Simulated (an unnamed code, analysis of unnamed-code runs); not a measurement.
**A hop of S in Al2HgS4 (Fd-3m), charge 0**

Wanted: path and barrier of a jump of S in Al2HgS4 (Fd-3m) at charge 0. The case: S_i by the interstitialcy path, in a cell of 56 host atoms with 1 S put in.

Calculated with the unnamed code; plane-wave PAW DFT, PBEsol; nudged elastic band between two relaxed defect structures.

**1. Starting point**

The cell holds 57 atoms: 16 Al, 8 Hg and 33 S. Cell: a = 10.268 Å, b = 10.268 Å, c = 10.268 Å, α = 90.0°, β = 90.0°, γ = 90.0°. It derives from Al2HgS4 (space group Fd-3m). Nearest the centre at fractional (0.779, 0.596, 0.617): S28 at 1.15 Å, S57 at 1.15 Å, Hg20 at 2.11 Å, Al11 at 2.48 Å, Al8 at 2.69 Å, S47 at 2.82 Å, S52 at 3.04 Å, Hg24 at 3.26 Å.

The cell's shortest repeat is 10.3 Å.

**2. Relaxation of the start point, charge 0**

A barrier is counted from a minimum, so both ends are relaxed first. Small random displacements break the symmetry of the ideal sites, so that the defect can distort if it gains by it.

Contents of q0.start/input.yaml:

```yaml
crystal:
  lattice:
    - [10.26848269, 0.0, 0.0]
    - [0.0, 10.26848269, 0.0]
    - [0.0, 0.0, 10.26848269]
  atoms:
    - { symbol: Al, position: [0.125, 0.375, 0.375] }
    - { symbol: Al, position: [0.125, 0.875, 0.875] }
    - { symbol: Al, position: [0.625, 0.375, 0.875] }
    - { symbol: Al, position: [0.625, 0.875, 0.375] }
    - { symbol: Al, position: [0.375, 0.125, 0.375] }
    - { symbol: Al, position: [0.375, 0.625, 0.875] }
    - { symbol: Al, position: [0.875, 0.125, 0.875] }
    - { symbol: Al, position: [0.875, 0.625, 0.375] }
    - { symbol: Al, position: [0.375, 0.375, 0.125] }
    - { symbol: Al, position: [0.375, 0.875, 0.625] }
    - { symbol: Al, position: [0.875, 0.375, 0.625] }
    - { symbol: Al, position: [0.875, 0.875, 0.125] }
    - { symbol: Al, position: [0.125, 0.125, 0.125] }
    - { symbol: Al, position: [0.125, 0.625, 0.625] }
    - { symbol: Al, position: [0.625, 0.125, 0.625] }
    - { symbol: Al, position: [0.625, 0.625, 0.125] }
    - { symbol: Hg, position: [0.25, 0.25, 0.75] }
    - { symbol: Hg, position: [0.25, 0.75, 0.25] }
    - { symbol: Hg, position: [0.75, 0.25, 0.25] }
    - { symbol: Hg, position: [0.75, 0.75, 0.75] }
    - { symbol: Hg, position: [0.0, 0.0, 0.5] }
    - { symbol: Hg, position: [0.0, 0.5, 0.0] }
    - { symbol: Hg, position: [0.5, 0.0, 0.0] }
    - { symbol: Hg, position: [0.5, 0.5, 0.5] }
    - { symbol: S, position: [0.38972274, 0.11027726, 0.61027726] }
    - { symbol: S, position: [0.38972274, 0.61027726, 0.11027726] }
    - { symbol: S, position: [0.88972274, 0.11027726, 0.11027726] }
    - { symbol: S, position: [0.88972274, 0.61027726, 0.61027726] }
    - { symbol: S, position: [0.11027726, 0.38972274, 0.61027726] }
    - { symbol: S, position: [0.11027726, 0.88972274, 0.11027726] }
    - { symbol: S, position: [0.61027726, 0.38972274, 0.11027726] }
    - { symbol: S, position: [0.61027726, 0.88972274, 0.61027726] }
    - { symbol: S, position: [0.11027726, 0.11027726, 0.88972274] }
    - { symbol: S, position: [0.11027726, 0.61027726, 0.38972274] }
    - { symbol: S, position: [0.61027726, 0.11027726, 0.38972274] }
    - { symbol: S, position: [0.61027726, 0.61027726, 0.88972274] }
    - { symbol: S, position: [0.38972274, 0.38972274, 0.88972274] }
    - { symbol: S, position: [0.38972274, 0.88972274, 0.38972274] }
    - { symbol: S, position: [0.88972274, 0.38972274, 0.38972274] }
    - { symbol: S, position: [0.88972274, 0.88972274, 0.88972274] }
    - { symbol: S, position: [0.36027726, 0.13972274, 0.13972274] }
    - { symbol: S, position: [0.36027726, 0.63972274, 0.63972274] }
    - { symbol: S, position: [0.86027726, 0.13972274, 0.63972274] }
    - { symbol: S, position: [0.86027726, 0.63972274, 0.13972274] }
    - { symbol: S, position: [0.13972274, 0.36027726, 0.13972274] }
    - { symbol: S, position: [0.13972274, 0.86027726, 0.63972274] }
    - { symbol: S, position: [0.63972274, 0.36027726, 0.63972274] }
    - { symbol: S, position: [0.63972274, 0.86027726, 0.13972274] }
    - { symbol: S, position: [0.13972274, 0.13972274, 0.36027726] }
    - { symbol: S, position: [0.13972274, 0.63972274, 0.86027726] }
    - { symbol: S, position: [0.63972274, 0.13972274, 0.86027726] }
    - { symbol: S, position: [0.63972274, 0.63972274, 0.36027726] }
    - { symbol: S, position: [0.36027726, 0.36027726, 0.36027726] }
    - { symbol: S, position: [0.36027726, 0.86027726, 0.86027726] }
    - { symbol: S, position: [0.86027726, 0.36027726, 0.86027726] }
    - { symbol: S, position: [0.86027726, 0.86027726, 0.36027726] }
    - { symbol: S, position: [0.66762, 0.58238, 0.625] }
basis:
  ecutwfc: 420
  xc_grid: 2
hamiltonian:
  xc: pbesol
kpoints:
  mp_grid: { grid: [1, 1, 1], shift: [0.25, 0.25, 0.25] }
scf:
  occupations: { method: fixed }
  max_iter: 120
output:
  forces: true
relax:
  f_tol: 0.02
  max_steps: 70
  random_displacement: { amplitude: 0.03, seed: 5464 }
```

Command:

```console
> dft run input.yaml --threads 32 --pin off --max-ram 84787MiB --backend cuda --events-out ev --progress --plain --runs-dir out --max-vram 78GiB
```

Numbers of over 12 decimals in the logs are rounded to 6 here.

The program printed:

```text
[... repeated set-up lines and file paths are left out, and long positions are rounded to six places ...]
The last accepted step is kept in <dir> (removed where the run ends without a failure and the disk answers)
Engine: dft, aarch64-unknown-linux-gnu
Pseudopotentials: kind: paw
Pseudopotential: Al, paw, valence charge 3, recommended cutoff 420 eV (normal), Al.paw
Pseudopotential: Hg, paw, valence charge 20, recommended cutoff 420 eV (normal), Hg.paw
Pseudopotential: S, paw, valence charge 6, recommended cutoff 420 eV (normal), S.paw
Functional definition: PBEsol
  exchange = pbesol_x
  correlation = pbesol_c
[...]
Crystal: 57 atoms, lattice volume = 1082.727 Å³
Basis set: ecut = 420 eV, 21247 PW (Γ), exchange–correlation on 144×144×144 points (8 copies of the dense FFT grid, shifted against one another)
Bands: 260, of which v1, the nominal top of the filled ones, is band 203 counted from 1 (202 counted from 0)
Symmetry: 1 space group operations
k-points: 1
Non-local potential: Al, projectors of the file, l = 0: 2, l = 1: 2, l = 2: 1
Non-local potential: Hg, projectors of the file, l = 0: 3, l = 1: 2, l = 2: 2, l = 3: 1
Non-local potential: S, projectors of the file, l = 0: 2, l = 1: 2, l = 2: 2
PAW form: soft (Blöchl's): semilocal exchange-correlation on the pseudo side does not see the compensation charge
PAW frozen core: Al, regenerated for the run's functional, and the local potential with it (the file was generated under x = pbe(κ = 0.804, μ = 0.219515), c = pbe(β = 0.066725))
PAW frozen core: Hg, regenerated for the run's functional, and the local potential with it (the file was generated under x = pbe(κ = 0.804, μ = 0.219515), c = pbe(β = 0.066725))
PAW frozen core: S, regenerated for the run's functional, and the local potential with it (the file was generated under x = pbe(κ = 0.804, μ = 0.219515), c = pbe(β = 0.066725))
PAW one-centre angular grid: Al, 110 points (default); XC on 64 Gauss nodes
PAW one-centre angular grid: Hg, 590 points (default); XC on 64 Gauss nodes
PAW one-centre angular grid: S, 110 points (default); XC on 64 Gauss nodes
Initial density: superposition of atomic densities (neutral atoms: chi_scale 0, normalization atom), corrected by the library's trained network
Initial wavefunctions: pseudopotential atomic-orbital guess
[...]
Functional: x = pbesol(κ = 0.804, μ = 0.123457), c = pbesol(β = 0.046)
SCF iter   1: F=—  HF=-146981.970131 eV  |F-HF|=—  |Δ(HF+E_count)|=         —  Δρ=6.04e-3  dr2=5.46e-1  ethr=1.77e-3  ⟨swp⟩=5.0  Hψ=951  notcnv=0  defer=55
preconditioner: auto → Resta (q_TF=auto, 2.317 Å⁻¹)  ε∞=5.0  [insulator: Δε(μ)=0.425 eV  Ē_g=10.377 eV  n_scr=250 (ndim 8)  ℏωp=20.9 eV  f_vac=0.000  ε∞_Penn≈5.0]
SCF iter   2: F=—  HF=-146981.827339 eV  |F-HF|=—  |Δ(HF+E_count)|=   1.43e-1  Δρ=2.77e-3  dr2=1.03e-1  ethr=1.35e-4  ⟨swp⟩=2.0  Hψ=444  notcnv=0  defer=55
[...]
SCF iter   7: F=-146981.808080 eV  HF=-146981.808083 eV  |F-HF|=2.52e-6  |Δ(HF+E_count)|=   2.34e-7  Δρ=1.50e-5  dr2=5.40e-6  ethr=2.46e-9  ⟨swp⟩=2.0  Hψ=815  notcnv=0
SCF 1 converged in 7 iterations: F = -146981.808080 eV  dr2 = 5.40e-6
  greatest PAW one-centre occupation: 1.000 electrons in one spin orbital (limit 2), on the Hg atom at site 19 (counted from 0), in its partial waves of l = 0
relax step   1: F+E_penalty+E_count = -146981.80808031 eV  Δ(F+E_penalty+E_count) = +0.000e0 eV  max|allowed force component| = 2.820e0 eV/Å  Δτ_max = 0.0000 Å  (7 SCF iters, dr2 threshold 1.00e-5 eV, accepted)
[... the SCF cycles and remarks between the steps are left out from here to the last step ...]
relax step   2: F+E_penalty+E_count = -146983.32350876 eV  Δ(F+E_penalty+E_count) = -1.515e0 eV  max|allowed force component| = 9.286e-1 eV/Å  Δτ_max = 0.1663 Å  (6 SCF iters, dr2 threshold 1.00e-4 eV, accepted)
relax step   3: F+E_penalty+E_count = -146983.79154905 eV  Δ(F+E_penalty+E_count) = -4.680e-1 eV  max|allowed force component| = 1.333e0 eV/Å  Δτ_max = 0.2000 Å  (5 SCF iters, dr2 threshold 5.39e-5 eV, accepted)
relax step   4: F+E_penalty+E_count = -146984.24235047 eV  Δ(F+E_penalty+E_count) = -4.508e-1 eV  max|allowed force component| = 1.200e0 eV/Å  Δτ_max = 0.1947 Å  (5 SCF iters, dr2 threshold 1.00e-4 eV, accepted)
relax step   5: F+E_penalty+E_count = -146984.63955289 eV  Δ(F+E_penalty+E_count) = -3.972e-1 eV  max|allowed force component| = 8.451e-1 eV/Å  Δτ_max = 0.1959 Å  (4 SCF iters, dr2 threshold 1.00e-4 eV, accepted)
relax step   6: F+E_penalty+E_count = -146984.98362306 eV  Δ(F+E_penalty+E_count) = -3.441e-1 eV  max|allowed force component| = 9.315e-1 eV/Å  Δτ_max = 0.2000 Å  (4 SCF iters, dr2 threshold 1.00e-4 eV, accepted)
relax step   7: F+E_penalty+E_count = -146985.37476735 eV  Δ(F+E_penalty+E_count) = -3.911e-1 eV  max|allowed force component| = 7.034e-1 eV/Å  Δτ_max = 0.1961 Å  (4 SCF iters, dr2 threshold 1.00e-4 eV, accepted)
relax step   8: F+E_penalty+E_count = -146985.78806092 eV  Δ(F+E_penalty+E_count) = -4.133e-1 eV  max|allowed force component| = 5.927e-1 eV/Å  Δτ_max = 0.2000 Å  (4 SCF iters, dr2 threshold 1.00e-4 eV, accepted)
relax step   9: F+E_penalty+E_count = -146985.90080318 eV  Δ(F+E_penalty+E_count) = -1.127e-1 eV  max|allowed force component| = 2.316e-1 eV/Å  Δτ_max = 0.1946 Å  (4 SCF iters, dr2 threshold 1.00e-4 eV, accepted)
relax step  10: F+E_penalty+E_count = -146985.91837431 eV  Δ(F+E_penalty+E_count) = -1.757e-2 eV  max|allowed force component| = 1.354e-1 eV/Å  Δτ_max = 0.1147 Å  (5 SCF iters, dr2 threshold 8.19e-6 eV, accepted)
relax step  11: F+E_penalty+E_count = -146985.92699256 eV  Δ(F+E_penalty+E_count) = -8.618e-3 eV  max|allowed force component| = 6.405e-2 eV/Å  Δτ_max = 0.0436 Å  (5 SCF iters, dr2 threshold 2.80e-6 eV, accepted)
relax step  12: F+E_penalty+E_count = -146985.92853202 eV  Δ(F+E_penalty+E_count) = -1.539e-3 eV  max|allowed force component| = 3.040e-2 eV/Å  Δτ_max = 0.0201 Å  (5 SCF iters, dr2 threshold 9.18e-7 eV, accepted)
[...]
relax step  13: F+E_penalty+E_count = -146985.93021973 eV  Δ(F+E_penalty+E_count) = -1.688e-3 eV  max|allowed force component| = 8.944e-3 eV/Å  Δτ_max = 0.0108 Å  (5 SCF iters, accepted)
[...]
atoms:
    - { symbol: Al, position: [0.129680, 0.377338, 0.371638] }
    - { symbol: Al, position: [0.124924, 0.876515, 0.873796] }
    - { symbol: Al, position: [0.617426, 0.365843, 0.889891] }
    - { symbol: Al, position: [0.631017, 0.882793, 0.372014] }
    - { symbol: Al, position: [0.374114, 0.118785, 0.379399] }
    - { symbol: Al, position: [0.374830, 0.623320, 0.884076] }
    - { symbol: Al, position: [0.873198, 0.127955, 0.875966] }
    - { symbol: Al, position: [0.890000, 0.632471, 0.371090] }
    - { symbol: Al, position: [0.372837, 0.375864, 0.131489] }
    - { symbol: Al, position: [0.375554, 0.872865, 0.627250] }
    - { symbol: Al, position: [0.892058, 0.386122, 0.621448] }
    - { symbol: Al, position: [0.876428, 0.881217, 0.121683] }
    - { symbol: Al, position: [0.124137, 0.129363, 0.126787] }
    - { symbol: Al, position: [0.134075, 0.632934, 0.624155] }
    - { symbol: Al, position: [0.620298, 0.114598, 0.633857] }
    - { symbol: Al, position: [0.630660, 0.630650, 0.121115] }
    - { symbol: Hg, position: [0.252266, 0.250099, 0.755437] }
    - { symbol: Hg, position: [0.253288, 0.761612, 0.245472] }
    - { symbol: Hg, position: [0.755501, 0.254681, 0.261471] }
    - { symbol: Hg, position: [0.754469, 0.744394, 0.753619] }
    - { symbol: Hg, position: [-0.006192, 0.006351, 0.505228] }
    - { symbol: Hg, position: [-0.005077, 0.496674, -0.007312] }
    - { symbol: Hg, position: [0.490847, -0.004194, 0.004068] }
    - { symbol: Hg, position: [0.469993, 0.540988, 0.454695] }
    - { symbol: S, position: [0.382478, 0.100158, 0.614346] }
    - { symbol: S, position: [0.393481, 0.613093, 0.115967] }
    - { symbol: S, position: [0.889400, 0.115820, 0.111465] }
    - { symbol: S, position: [0.908355, 0.627028, 0.605394] }
    - { symbol: S, position: [0.120775, 0.393368, 0.610224] }
    - { symbol: S, position: [0.110798, 0.893936, 0.108277] }
    - { symbol: S, position: [0.611109, 0.391048, 0.119368] }
    - { symbol: S, position: [0.613447, 0.884279, 0.610636] }
    - { symbol: S, position: [0.107845, 0.112309, 0.890475] }
    - { symbol: S, position: [0.122540, 0.614650, 0.387280] }
    - { symbol: S, position: [0.609763, 0.114644, 0.395224] }
    - { symbol: S, position: [0.609628, 0.605638, 0.889521] }
    - { symbol: S, position: [0.381063, 0.389150, 0.905032] }
    - { symbol: S, position: [0.395393, 0.888585, 0.391425] }
    - { symbol: S, position: [0.903958, 0.397872, 0.384149] }
    - { symbol: S, position: [0.891431, 0.892844, 0.888036] }
    - { symbol: S, position: [0.359522, 0.139819, 0.145064] }
    - { symbol: S, position: [0.364522, 0.641455, 0.643215] }
    - { symbol: S, position: [0.853076, 0.151840, 0.639249] }
    - { symbol: S, position: [0.867067, 0.645150, 0.136705] }
    - { symbol: S, position: [0.138961, 0.364465, 0.138660] }
    - { symbol: S, position: [0.141168, 0.867166, 0.640263] }
    - { symbol: S, position: [0.561295, 0.334071, 0.670511] }
    - { symbol: S, position: [0.642889, 0.866534, 0.137031] }
    - { symbol: S, position: [0.140546, 0.140930, 0.363126] }
    - { symbol: S, position: [0.141546, 0.640784, 0.861458] }
    - { symbol: S, position: [0.639754, 0.130546, 0.871335] }
    - { symbol: S, position: [0.648802, 0.653657, 0.351045] }
    - { symbol: S, position: [0.359869, 0.356451, 0.362204] }
    - { symbol: S, position: [0.359141, 0.856983, 0.861643] }
    - { symbol: S, position: [0.851693, 0.362081, 0.854444] }
    - { symbol: S, position: [0.865623, 0.866319, 0.356668] }
    - { symbol: S, position: [0.684656, 0.460142, 0.585554] }
```

Run time: 5.8 s. Hardware: 1 × NVIDIA GB200 with 32 threads of Arm Neoverse V2, shared host; peak memory 1.3 GiB.

Step by step:

| step | energy less that of the first step (eV) | largest force component (eV/Å) |
| --- | --- | --- |
| 1 | 0.0000 | 2.8202 |
| 3 | -1.9835 | 1.3328 |
| 5 | -2.8315 | 0.8451 |
| 7 | -3.5667 | 0.7034 |
| 9 | -4.0927 | 0.2316 |
| 11 | -4.1189 | 0.0640 |
| 13 | -4.1221 | 0.0089 |

The atoms that moved most (Å, from the sites as typed, ahead of the random displacement, the mean shift of all atoms taken out):

```csv
atom,dx,dy,dz,length
S57,0.173,-1.257,-0.408,1.333
S47,-0.807,-0.271,0.313,0.907
Hg24,-0.310,0.419,-0.469,0.701
S28,0.189,0.170,-0.053,0.260
Al11,0.173,0.112,-0.040,0.210
S52,0.091,0.141,-0.098,0.195
Al3,-0.080,-0.096,0.150,0.195
S37,-0.091,-0.008,0.154,0.179
```

Neighbours of S57 at the end:

```
atom  distance (Å)
 S47         2.010
Al11         2.291
Hg24         2.712
 S28         2.873
 S39         3.124
 S52         3.144
 Al3         3.344
 S55         3.403
```

Among the atoms that came to bonding distance: S47–S57 2.01 Å (from 2.30).

This step gave:

```yaml
free_energy: -146985.9302 eV
r_m_s_move_of_the_farther_half_of_the_atoms: 0.08236 Å
largest_move_from_the_ideal_geometry_of_this_structure_a_common_shift_of_the_far_atoms_taken_out: 1.359 Å
```

The relaxation gained 4.122 eV and ended with a largest force component of 0.0089 eV/Å.

(Part 1 of 3 ends here.)

[Logs are printed without paths, hosts, clocks, repeated set-up lines and the standing remarks that a program may print on its own settings, such as how far it seeks lower states.]

[Hosts, paths, dates, database ids (printed as entryN), source tags and the programs' standing remarks are cut or masked in the printed files.]
